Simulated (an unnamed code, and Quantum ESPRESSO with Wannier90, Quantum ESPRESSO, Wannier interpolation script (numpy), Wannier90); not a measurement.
# MnSi in the unnamed code and in Quantum ESPRESSO with Wannier90

The same cell of MnSi goes through two programs. Which numbers are robust?

Calculated with the unnamed code, and Quantum ESPRESSO with Wannier90; PBE, plane waves, spinors with spin–orbit coupling; Wannier interpolation.

Most raw output is cut from this account.

The database entry behind the starting cell differs from later determinations by our own check (0.1 to 0.3 % short, probably kX units), so it need not match the best structure at ambient conditions.

## 1. Starting point

Symmetry: P2_13, No. 198, cubic system. Conventional cell: a = 4.548 Å, b = 4.548 Å, c = 4.548 Å, α = 90.00°, β = 90.00°, γ = 90.00°. Mn has 7 Si at 2.30 to 2.53 Å nearest. Nearest to Si lie 7 Mn at 2.30 to 2.53 Å. Farther neighbours are not listed.

Structure file:

```cif
data_structure
_symmetry_space_group_name_H-M 'P2_13'
_symmetry_Int_Tables_number 198
_cell_length_a 4.5480
_cell_length_b 4.5480
_cell_length_c 4.5480
_cell_angle_alpha 90.000
_cell_angle_beta 90.000
_cell_angle_gamma 90.000
_cell_volume 94.07
loop_
_atom_site_label
_atom_site_type_symbol
_atom_site_symmetry_multiplicity
_atom_site_Wyckoff_symbol
_atom_site_fract_x
_atom_site_fract_y
_atom_site_fract_z
_atom_site_occupancy
Mn1 Mn 4 a 0.13800 0.13800 0.13800 1
Si1 Si 4 a 0.84600 0.84600 0.84600 1
```

The cell is taken from the Crystallography Open Database. 

## 2. SCF on spinors, the unnamed code

Without spin–orbit coupling the anomalous Hall conductivity of a collinear magnet vanishes, so the run uses two-component states. It also sets the energy scale for the windows of the Wannier step. With the coupling on, the direction of the moments lowers the symmetry and decides which components may be finite. A path through the zone is solved too, as a test for the model.

Starting order: parallel moments, majority spin along (0.00, 0.00, 1.00).

The input, input.yaml:

```yaml
crystal:
  lattice:
    - [4.548, 0.0, 0.0]
    - [0.0, 4.548, 0.0]
    - [0.0, 0.0, 4.548]
  atoms:
    - { symbol: Mn, position: [0.138, 0.138, 0.138], spin: 3.5, spin_axis: [0.0, 0.0, 1.0] }
    - { symbol: Mn, position: [0.362, 0.862, 0.638], spin: 3.5, spin_axis: [0.0, 0.0, 1.0] }
    - { symbol: Mn, position: [0.638, 0.362, 0.862], spin: 3.5, spin_axis: [0.0, 0.0, 1.0] }
    - { symbol: Mn, position: [0.862, 0.638, 0.362], spin: 3.5, spin_axis: [0.0, 0.0, 1.0] }
    - { symbol: Si, position: [0.846, 0.846, 0.846] }
    - { symbol: Si, position: [0.654, 0.154, 0.346] }
    - { symbol: Si, position: [0.346, 0.654, 0.154] }
    - { symbol: Si, position: [0.154, 0.346, 0.654] }
kpoints:
  mp_grid: { grid: [4, 4, 4] }
  band_path:
    path:
      - [0.0, 0.0, 0.0]
      - [0.0, 0.5, 0.0]
      - [0.5, 0.5, 0.0]
      - [0.0, 0.0, 0.0]
      - [0.5, 0.5, 0.5]
      - [0.0, 0.5, 0.0]
    npoints: 15
scf:
  occupations: { method: fermi_dirac, width: 0.05 }
  n_extra_bands: 62
  max_iter: 120
  lower_state_search: "off"
hamiltonian:
  xc: pbe
  pseudopotentials: { kind: nc_fr }
magnetization:
  noncollinear: true
  spin_orbit: true
basis:
  ecutwfc: 910.0
output:
  write_bands: true
  eigenvalues: true
checkpoint:
  write: ck
```

On the command line:

```console
$ dft run input.yaml --threads 8 --pin off --max-ram 24576MiB --backend cpu --events-out ev --progress --plain --runs-dir out
```

Run time: 4 min. Hardware: 8 threads of Arm Neoverse V1, shared host; peak memory 5.3 GiB.

Numbers from this step:

| Quantity | Value |
| --- | --- |
| Fermi energy | 15.85 eV |
| magnetization | 4.152 μB |

The largest moment ends at 1.0 μB, far under the largest typed one.

The cutoff lies under the one recommended for these potentials, to save time; total energies need not be converged at it.

## 3. Wannier functions

The dense sums are done on a tight-binding model made from this coarse mesh. The frozen window covers the Fermi energy, where the model has to be best; the outer window reaches high to give the trial orbitals states to project on.

Trial orbitals: Mn 4s, Mn 4p, Mn 3d, Si 3s and Si 3p (104 spinor functions). The windows are counted from the Fermi energy of the run before: outer to 48.0 eV above it, frozen to 2.0 eV.

input.yaml, the sections that differ from step 2:

```yaml
kpoints:
  mp_grid: { grid: [4, 4, 4] }
checkpoint:
  read: ck
  post_process_only: true
output:
  wannier:
    kmesh: [3, 3, 3]
    projections:
      - { species: Mn, l: s, shell: 4 }
      - { species: Mn, l: p, shell: 4 }
      - { species: Mn, l: d, shell: 3 }
      - { species: Si, l: s, shell: 3 }
      - { species: Si, l: p, shell: 3 }
    seedname: w
    disentanglement:
      window: [2.79, 63.85]
      frozen_window: [2.79, 17.85]
      conv_tol: 1.0e-07
      mix: 1.0
    minimise: true
    stability_check: false
    conv_tol: 1.0e-05
    max_iter: 1500
    write_tb: true
    ahc: { kmesh: [12, 12, 12], sigma_tolerance_s_per_cm: 25.0 }
# crystal, scf, hamiltonian, magnetization, basis: as in step 2
```

Run time: 14 min. Hardware: 8 threads; peak memory 10 GiB.

Numbers from this step:

| Property | Result |
| --- | --- |
| gauge-invariant spread | 61.59 Å² |
| total spread | 65.24 Å² |
| line searches of the spread | 836 |
| subspace iterations | 909 |

## 4. Sums over the zone

The Berry curvature peaks sharply where spin–orbit coupling splits states near the Fermi energy, so the sum is repeated on finer meshes, and a temperature smooths the occupation step.

A script picks the subspace from the projections, lowers the spread by a short descent, and takes spin and orbital operators from the orthonormalised projections. Pairs of states closer than 0.02 eV are damped in the spin and orbital sums (the key broadening serves the optics alone). Meshes are rounded to multiples of the Wannier mesh, and the results are averaged over the point group, which imposes its zeros and equalities. The tops of the windows are set anew from the energies on the Wannier mesh. The key l_leaves_out drops the listed p shells from the orbital operator. Vectors are given as (σ_yz, σ_zx, σ_xy). The axis is that of the majority spin, which the programs print as a positive magnetization (up less down electrons); the magnetic moment of electrons points against their spin, so papers that count along it give the other sign.

The input, berry.in:

```
seed = w
model = projections
fermi_energy = 15.84561
temperature = 300
threads = 8
electrons = 44
moments = 0.001 0.002 1.039  -0.001 -0.002 1.039  -0.001 0.002 1.039  0.001 -0.002 1.039  -0.000 0.000 -0.013  0.000 -0.000 -0.013  0.000 0.000 -0.013  -0.000 -0.000 -0.013
meshes = 15 15 15  30 30 30  45 45 45
reduce_mesh = true
outer_window = 2.79 63.75
frozen_window = 2.79 17.85
subspace_iterations = 15
spread_steps = 150
start = atomic
l_leaves_out = 5 6 7 8  # p shells of the metals
broadening = 0.1
plane = -0.5 -0.0 -0.5  1 0 0  0 0 1
plane_points = 61
node_window = 0.2
node_mesh = 10
tight_binding_limit = true
bands_file = bands.tsv
path = 0 0 0  0 0.5 0  0.5 0.5 0  0 0 0  0.5 0.5 0.5  0 0.5 0
check_window = 1.5
```

On the command line:

```console
$ python berry.py berry.in
```

The job ended after 8.8 min (8 threads; peak memory 1.4 GiB).

Counting electrons on the dense mesh moves the Fermi energy by -35 meV from the typed one; the mesh and smearing of the self-consistent run and the miss of the model all enter. All sums of the script use the moved value.

The model follows the run's bands within 1.5 eV of the Fermi energy to 18 meV r.m.s. and 102 meV at worst, inside the 50 and 400 meV that were set as limits.

On the meshes from coarse to fine the Hall conductivity along the spin axis at 300 K reads -241, -195 and -179 S/cm. The last step changes it by about 9 %.

On the meshes from coarse to fine the spin Hall component z:xy at 300 K reads -98, -86 and -86 (hbar/e) S/cm. The last step changes it by under 1 %.

T = 300 K, mesh [45, 45, 45]. The anomalous Hall conductivity, xy by shift of the Fermi energy, zero at the neutral filling:

| shift of the Fermi energy (eV) | anomalous Hall conductivity, xy (S/cm) |
| --- | --- |
| -1.50 | -196 |
| -1.35 | 234 |
| -1.20 | 287 |
| -1.05 | 55.4 |
| -0.95 | -191 |
| -0.80 | -144 |
| -0.65 | -106 |
| -0.50 | -419 |
| -0.35 | -248 |
| -0.20 | -207 |
| -0.05 | -196 |
| 0.00 | -179 |
| 0.05 | -175 |
| 0.20 | -5.1 |
| 0.35 | 40.3 |
| 0.50 | 38.6 |
| 0.65 | -30.4 |
| 0.80 | 20 |
| 0.95 | 10.4 |
| 1.05 | 12.2 |
| 1.20 | -103 |
| 1.35 | -130 |
| 1.50 | -25 |

T = 300 K, mesh [45, 45, 45]. Table of spin Hall conductivity, z:xy by shift of the Fermi energy, zero at the neutral filling:

shift of the Fermi energy (eV), spin Hall conductivity, z:xy ((hbar/e) S/cm) and a bar from the least value:
```
    -1.50       -213 #######
    -1.40       -291 
    -1.35       -229 ######
    -1.25       -155 ############
    -1.20       -143 #############
    -1.10        -84 ###################
    -1.00        -38 #######################
    -0.95        -12 #########################
    -0.85        -14 #########################
    -0.75        -10 #########################
    -0.70        -62 #####################
    -0.60       -111 ################
    -0.55       -161 ############
    -0.45       -170 ###########
    -0.35       -122 ###############
    -0.30       -108 ################
    -0.20        -86 ##################
    -0.10        -94 ##################
    -0.05        -93 ##################
     0.00        -86 ##################
     0.05        -80 ###################
     0.10        -68 ####################
     0.20          1 ##########################
     0.30         30 #############################
     0.35         29 #############################
     0.45         16 ############################
     0.55         12 ###########################
     0.60          9 ###########################
     0.70         26 #############################
     0.75         30 #############################
     0.85         24 ############################
     0.95         18 ############################
     1.00         12 ###########################
     1.10         21 ############################
     1.20         22 ############################
     1.25         25 ############################
     1.35         42 ##############################
     1.40         26 ############################
     1.50         18 ############################
```

## 5. The state with spin–orbit coupling, Quantum ESPRESSO

The second program starts from the same cell and the same pattern of moments (typed as fractions of the valence charge, somewhat larger).

Starting order: parallel moments, majority spin along (0.00, 0.00, 1.00).

The input, scf.in:

```
&control
  calculation = 'scf', prefix = 'w', outdir = './tmp', pseudo_dir = './pseudo'
/
&system
  ibrav = 0, nat = 8, ntyp = 2
  ecutwfc = 72
  occupations = 'smearing', smearing = 'fd', degauss = 0.003675
  nbnd = 139
  noncolin = .true., lspinorb = .true.
  starting_magnetization(1) = 0.350, angle1(1) = 0.0000, angle2(1) = 0.0000
/
&electrons
  conv_thr = 1e-09, mixing_beta = 0.4, mixing_mode = 'plain', electron_maxstep = 100
/
CELL_PARAMETERS angstrom
 4.54800000 0.00000000 0.00000000
 0.00000000 4.54800000 0.00000000
 0.00000000 0.00000000 4.54800000
ATOMIC_SPECIES
 Mn 1.0 Mn.upf
 Si 1.0 Si.upf
ATOMIC_POSITIONS crystal
 Mn 0.13800000 0.13800000 0.13800000
 Mn 0.36200000 0.86200000 0.63800000
 Mn 0.63800000 0.36200000 0.86200000
 Mn 0.86200000 0.63800000 0.36200000
 Si 0.84600000 0.84600000 0.84600000
 Si 0.65400000 0.15400000 0.34600000
 Si 0.34600000 0.65400000 0.15400000
 Si 0.15400000 0.34600000 0.65400000
K_POINTS automatic
 4 4 4 0 0 0
```

On the command line:

```console
$ OMP_NUM_THREADS=1 mpirun -n 8 pw.x -nk 8 -in scf.in > scf.out
```

Numbers from this step:

* Fermi energy: 15.84 eV
* magnetization: 0, 0, 4.18 μB
* absolute magnetization: 4.98 μB

The largest moment ends at 1.1 μB, far under the largest typed one.

## 6. Non-self-consistent run

This interface needs every point of a uniform mesh, without symmetry, and many empty states for the outer window.

The input, nscf.in:

```
&control
  calculation = 'nscf', prefix = 'w', outdir = './tmp', pseudo_dir = './pseudo', verbosity = 'low'
/
&system
  ibrav = 0, nat = 8, ntyp = 2
  ecutwfc = 72
  occupations = 'smearing', smearing = 'fd', degauss = 0.003675
  nbnd = 242
  noncolin = .true., lspinorb = .true.
  starting_magnetization(1) = 0.350, angle1(1) = 0.0000, angle2(1) = 0.0000
  nosym = .true., noinv = .true.
/
&electrons
  conv_thr = 1e-09, mixing_beta = 0.4, mixing_mode = 'plain', electron_maxstep = 100, diago_full_acc = .true.
/
CELL_PARAMETERS angstrom
 4.54800000 0.00000000 0.00000000
 0.00000000 4.54800000 0.00000000
 0.00000000 0.00000000 4.54800000
ATOMIC_SPECIES
 Mn 1.0 Mn.upf
 Si 1.0 Si.upf
ATOMIC_POSITIONS crystal
 Mn 0.13800000 0.13800000 0.13800000
 Mn 0.36200000 0.86200000 0.63800000
 Mn 0.63800000 0.36200000 0.86200000
 Mn 0.86200000 0.63800000 0.36200000
 Si 0.84600000 0.84600000 0.84600000
 Si 0.65400000 0.15400000 0.34600000
 Si 0.34600000 0.65400000 0.15400000
 Si 0.15400000 0.34600000 0.65400000
K_POINTS crystal
27
 0.0000000000 0.0000000000 0.0000000000 0.03703704
 0.0000000000 0.0000000000 0.3333333333 0.03703704
 0.0000000000 0.0000000000 0.6666666667 0.03703704
 ... (the rest of the uniform mesh)
```

On the command line:

```console
$ OMP_NUM_THREADS=1 mpirun -n 8 pw.x -nk 8 -in nscf.in > nscf.out
```

## 7. The interface to Wannier90

Overlaps between neighbouring points give spreads and the position operator; the spin matrices serve the spin current.

The input, pw2wan.in:

```
&inputpp
  outdir = './tmp', prefix = 'w', seedname = 'w'
  write_mmn = .true., write_amn = .true., write_spn = .true., spn_formatted = .true.
/
```

On the command line:

```console
$ OMP_NUM_THREADS=1 mpirun -n 8 pw2wannier90.x -in pw2wan.in > pw2wannier90.out
```

## 8. Subspace and localisation

Wannier90 first disentangles the subspace, then fixes the gauge.

The input, w.win:

```
num_wann = 104
num_bands = 210
exclude_bands = 1-32
dis_win_max = 55.01
dis_froz_max = 17.84
dis_num_iter = 200
dis_conv_tol = 1e-7
dis_mix_ratio = 0.8
num_iter = 200
conv_tol = 1e-6
conv_window = 4
num_print_cycles = 50
guiding_centres = true
spinors = true
spn_formatted = true
write_u_matrices = true
begin projections
f=0.138000,0.138000,0.138000:s;p;d
f=0.362000,0.862000,0.638000:s;p;d
f=0.638000,0.362000,0.862000:s;p;d
f=0.862000,0.638000,0.362000:s;p;d
f=0.846000,0.846000,0.846000:s;p
f=0.654000,0.154000,0.346000:s;p
f=0.346000,0.654000,0.154000:s;p
f=0.154000,0.346000,0.654000:s;p
end projections
begin unit_cell_cart
ang
 4.54800000 0.00000000 0.00000000
 0.00000000 4.54800000 0.00000000
 0.00000000 0.00000000 4.54800000
end unit_cell_cart
begin atoms_frac
Mn 0.13800000 0.13800000 0.13800000
Mn 0.36200000 0.86200000 0.63800000
Mn 0.63800000 0.36200000 0.86200000
Mn 0.86200000 0.63800000 0.36200000
Si 0.84600000 0.84600000 0.84600000
Si 0.65400000 0.15400000 0.34600000
Si 0.34600000 0.65400000 0.15400000
Si 0.15400000 0.34600000 0.65400000
end atoms_frac
mp_grid = 3 3 3
begin kpoints
 0.0000000000 0.0000000000 0.0000000000
 0.0000000000 0.0000000000 0.3333333333
 0.0000000000 0.0000000000 0.6666666667
 ... (the rest of the uniform mesh)
end kpoints
```

On the command line:

```console
$ OMP_NUM_THREADS=1 mpirun -n 8 wannier90.x w > wannier90.out
```

Wannier90's subspace iteration was stopped at its cap, which is common practice; the check of the interpolation is the first test of the model.

This step gave:

| Quantity | Value |
| --- | --- |
| gauge-invariant spread | 68.17 Å² |
| diagonal spread | 0.001542 Å² |
| off-diagonal spread | 11.21 Å² |
| total spread | 79.39 Å² |

Interpolated by postw90 (geninterp) along a path through the zone, the model misses the run's bands near the Fermi energy by 18 meV r.m.s. (90 meV at most).

## 9. Berry-phase sums

The same sums are made on Wannier90's model.

A script takes Wannier90's subspace and gauge as they are, with no iterations of its own, and reads the exact spin matrices. Pairs of states closer than 0.02 eV are damped in the spin and orbital sums (the key broadening serves the optics alone). Meshes are rounded to multiples of the Wannier mesh, and the results are averaged over the point group, which imposes its zeros and equalities. Vectors are given as (σ_yz, σ_zx, σ_xy). The axis is that of the majority spin, which the programs print as a positive magnetization (up less down electrons); the magnetic moment of electrons points against their spin, so papers that count along it give the other sign.

The input, berry.in:

```
seed = w
model = wannier90
reduce_mesh = true
fermi_energy = 15.84415
temperature = 300
threads = 8
electrons = 44
moments = 0.000 0.002 1.079  -0.000 -0.002 1.079  -0.000 0.002 1.079  0.000 -0.002 1.079  -0.000 0.000 -0.051  0.000 -0.000 -0.051  0.000 0.000 -0.051  -0.000 -0.000 -0.051
meshes = 15 15 15  30 30 30  45 45 45
outer_window = 2.74 55.01
frozen_window = 2.74 17.84
broadening = 0.1
plane = -0.5 -0.0 -0.5  1 0 0  0 0 1
plane_points = 61
node_window = 0.2
node_mesh = 10
```

On the command line:

```console
$ python berry.py berry.in
```

Elapsed: 6.9 min, on 8 threads; peak memory 1.5 GiB.

Counting electrons on the dense mesh moves the Fermi energy by -35 meV from the typed one; the mesh and smearing of the self-consistent run and the miss of the model all enter. All sums of the script use the moved value.

The model follows the run's bands within 1.5 eV of the Fermi energy to 18 meV r.m.s. and 90 meV at worst, inside the 50 and 400 meV that were set as limits.

On the meshes from coarse to fine the Hall conductivity along the spin axis at 300 K reads -176, -197 and -169 S/cm. The last step changes it by about 16 %, so the sum is not converged.

On the meshes from coarse to fine the spin Hall component z:xy at 300 K reads -86, -87 and -86 (hbar/e) S/cm. The last step changes it by under 1 %, so at the Fermi energy the sum has settled for this model.

## 10. The two chains compared

Potentials: norm-conserving in the unnamed code, norm-conserving in Quantum ESPRESSO (the same PseudoDojo files). Cutoffs 910 and 979.6 eV, self-consistent meshes 4×4×4 and 4×4×4, smearing 0.05 and 0.05 eV.

| quantity | unnamed code | Quantum ESPRESSO |
| --- | --- | --- |
| Hall conductivity along the spin axis (S/cm) | -179 | -169 |
| spin Hall conductivity ((hbar/e) S/cm) | -86 | -86 |
| miss along the path near the Fermi energy, r.m.s. (eV) | 0.01814 | 0.018 |

The runs together. The anomalous Hall conductivity by shift of the Fermi energy, zero at the neutral filling:

| shift of the Fermi energy (eV) | unnamed code (S/cm) | Quantum ESPRESSO (S/cm) |
| --- | --- | --- |
| -1.50 | -196 | -17.3 |
| -1.35 | 234 | 238 |
| -1.20 | 287 | 263 |
| -1.05 | 55.4 | 22 |
| -0.95 | -191 | -214 |
| -0.80 | -144 | -88.8 |
| -0.65 | -106 | -119 |
| -0.50 | -419 | -415 |
| -0.35 | -248 | -205 |
| -0.20 | -207 | -221 |
| -0.05 | -196 | -212 |
| 0.00 | -179 | -169 |
| 0.05 | -175 | -157 |
| 0.20 | -5.1 | 12.7 |
| 0.35 | 40.3 | 48.1 |
| 0.50 | 38.6 | 30.7 |
| 0.65 | -30.4 | 12.2 |
| 0.80 | 20 | 33 |
| 0.95 | 10.4 | 55.7 |
| 1.05 | 12.2 | 16.1 |
| 1.20 | -103 | -33.6 |
| 1.35 | -130 | -102 |
| 1.50 | -25 | -24.3 |

## 11. What came out

| Quantity | Value |
| --- | --- |
| Hall conductivity along the spin axis, the unnamed code | -179 S/cm |
| Hall conductivity along the spin axis, Quantum ESPRESSO | -169 S/cm |
| spin Hall conductivity, the unnamed code | -86 (hbar/e) S/cm |
| spin Hall conductivity, Quantum ESPRESSO | -86 (hbar/e) S/cm |

In words: The Hall conductivities, -179 and -169, differ by 5.6 % of the larger, which lies inside the last mesh step of the sums (27), so no difference between the programs is shown. The spin Hall conductivities, -86 and -86, differ by 0 % of the larger. A shift of the Fermi energy by ±0.1 eV moves the largest component of the unnamed-code model between -205 and -161 S/cm. Leaving out the off-diagonal position elements (the tight-binding limit) moves the Hall vector by 0.23 %. In doubt for Quantum ESPRESSO: the Hall value (not converged in the mesh). Over the scan the two curves (xy) lie furthest apart at a shift of -1.45 eV (-523 against -270), which is 48 % of the larger curve's peak. Both models are summed by one script on like meshes, so this tests the states and the Wannier functions, not the sum. The spin operators differ too: projected for the unnamed code, exact for Quantum ESPRESSO. postw90, at 0 K, on coarse meshes and at the typed Fermi energy (+35 meV from the one used above), gives a Hall vector of (-1, -1, -81) S/cm on 12×12×12 and a spin Hall component z:xy of -70.4 on 12×12×12; sums at 0 K on such meshes scatter, so these are rough checks. The self-consistent runs give net moments of 4.15 and 4.18 μB a cell. In the results only the spin Hall component with the spin along the moments is given; where spin–orbit splittings are small, it also hangs on the damping of close pairs (0.02 eV here). Only the intrinsic part is computed; wherever there are carriers, scattering adds side-jump and skew parts of either sign. The moments ended far under the typed ones, so the state and its Hall response may hang strongly on the settings.

[Logs and program files are shortened in this print: banners, set-up blocks, solver, clock and traceback lines can be left out without a mark of their own.]

[Logs are printed without paths, hosts, clocks, repeated set-up lines and the standing remarks that a program may print on its own settings, such as how far it seeks lower states.]

[Hosts, paths, dates, database ids (printed as entryN), source tags and the programs' standing remarks are cut or masked in the printed files.]

[Where a cell is said to come from a database of computed structures, the database is the Materials Project.]

[Lattice constants of own cells that a recipe calls measured were typed without a cited source.]

[This study's Quantum ESPRESSO runs used version 7.5.]
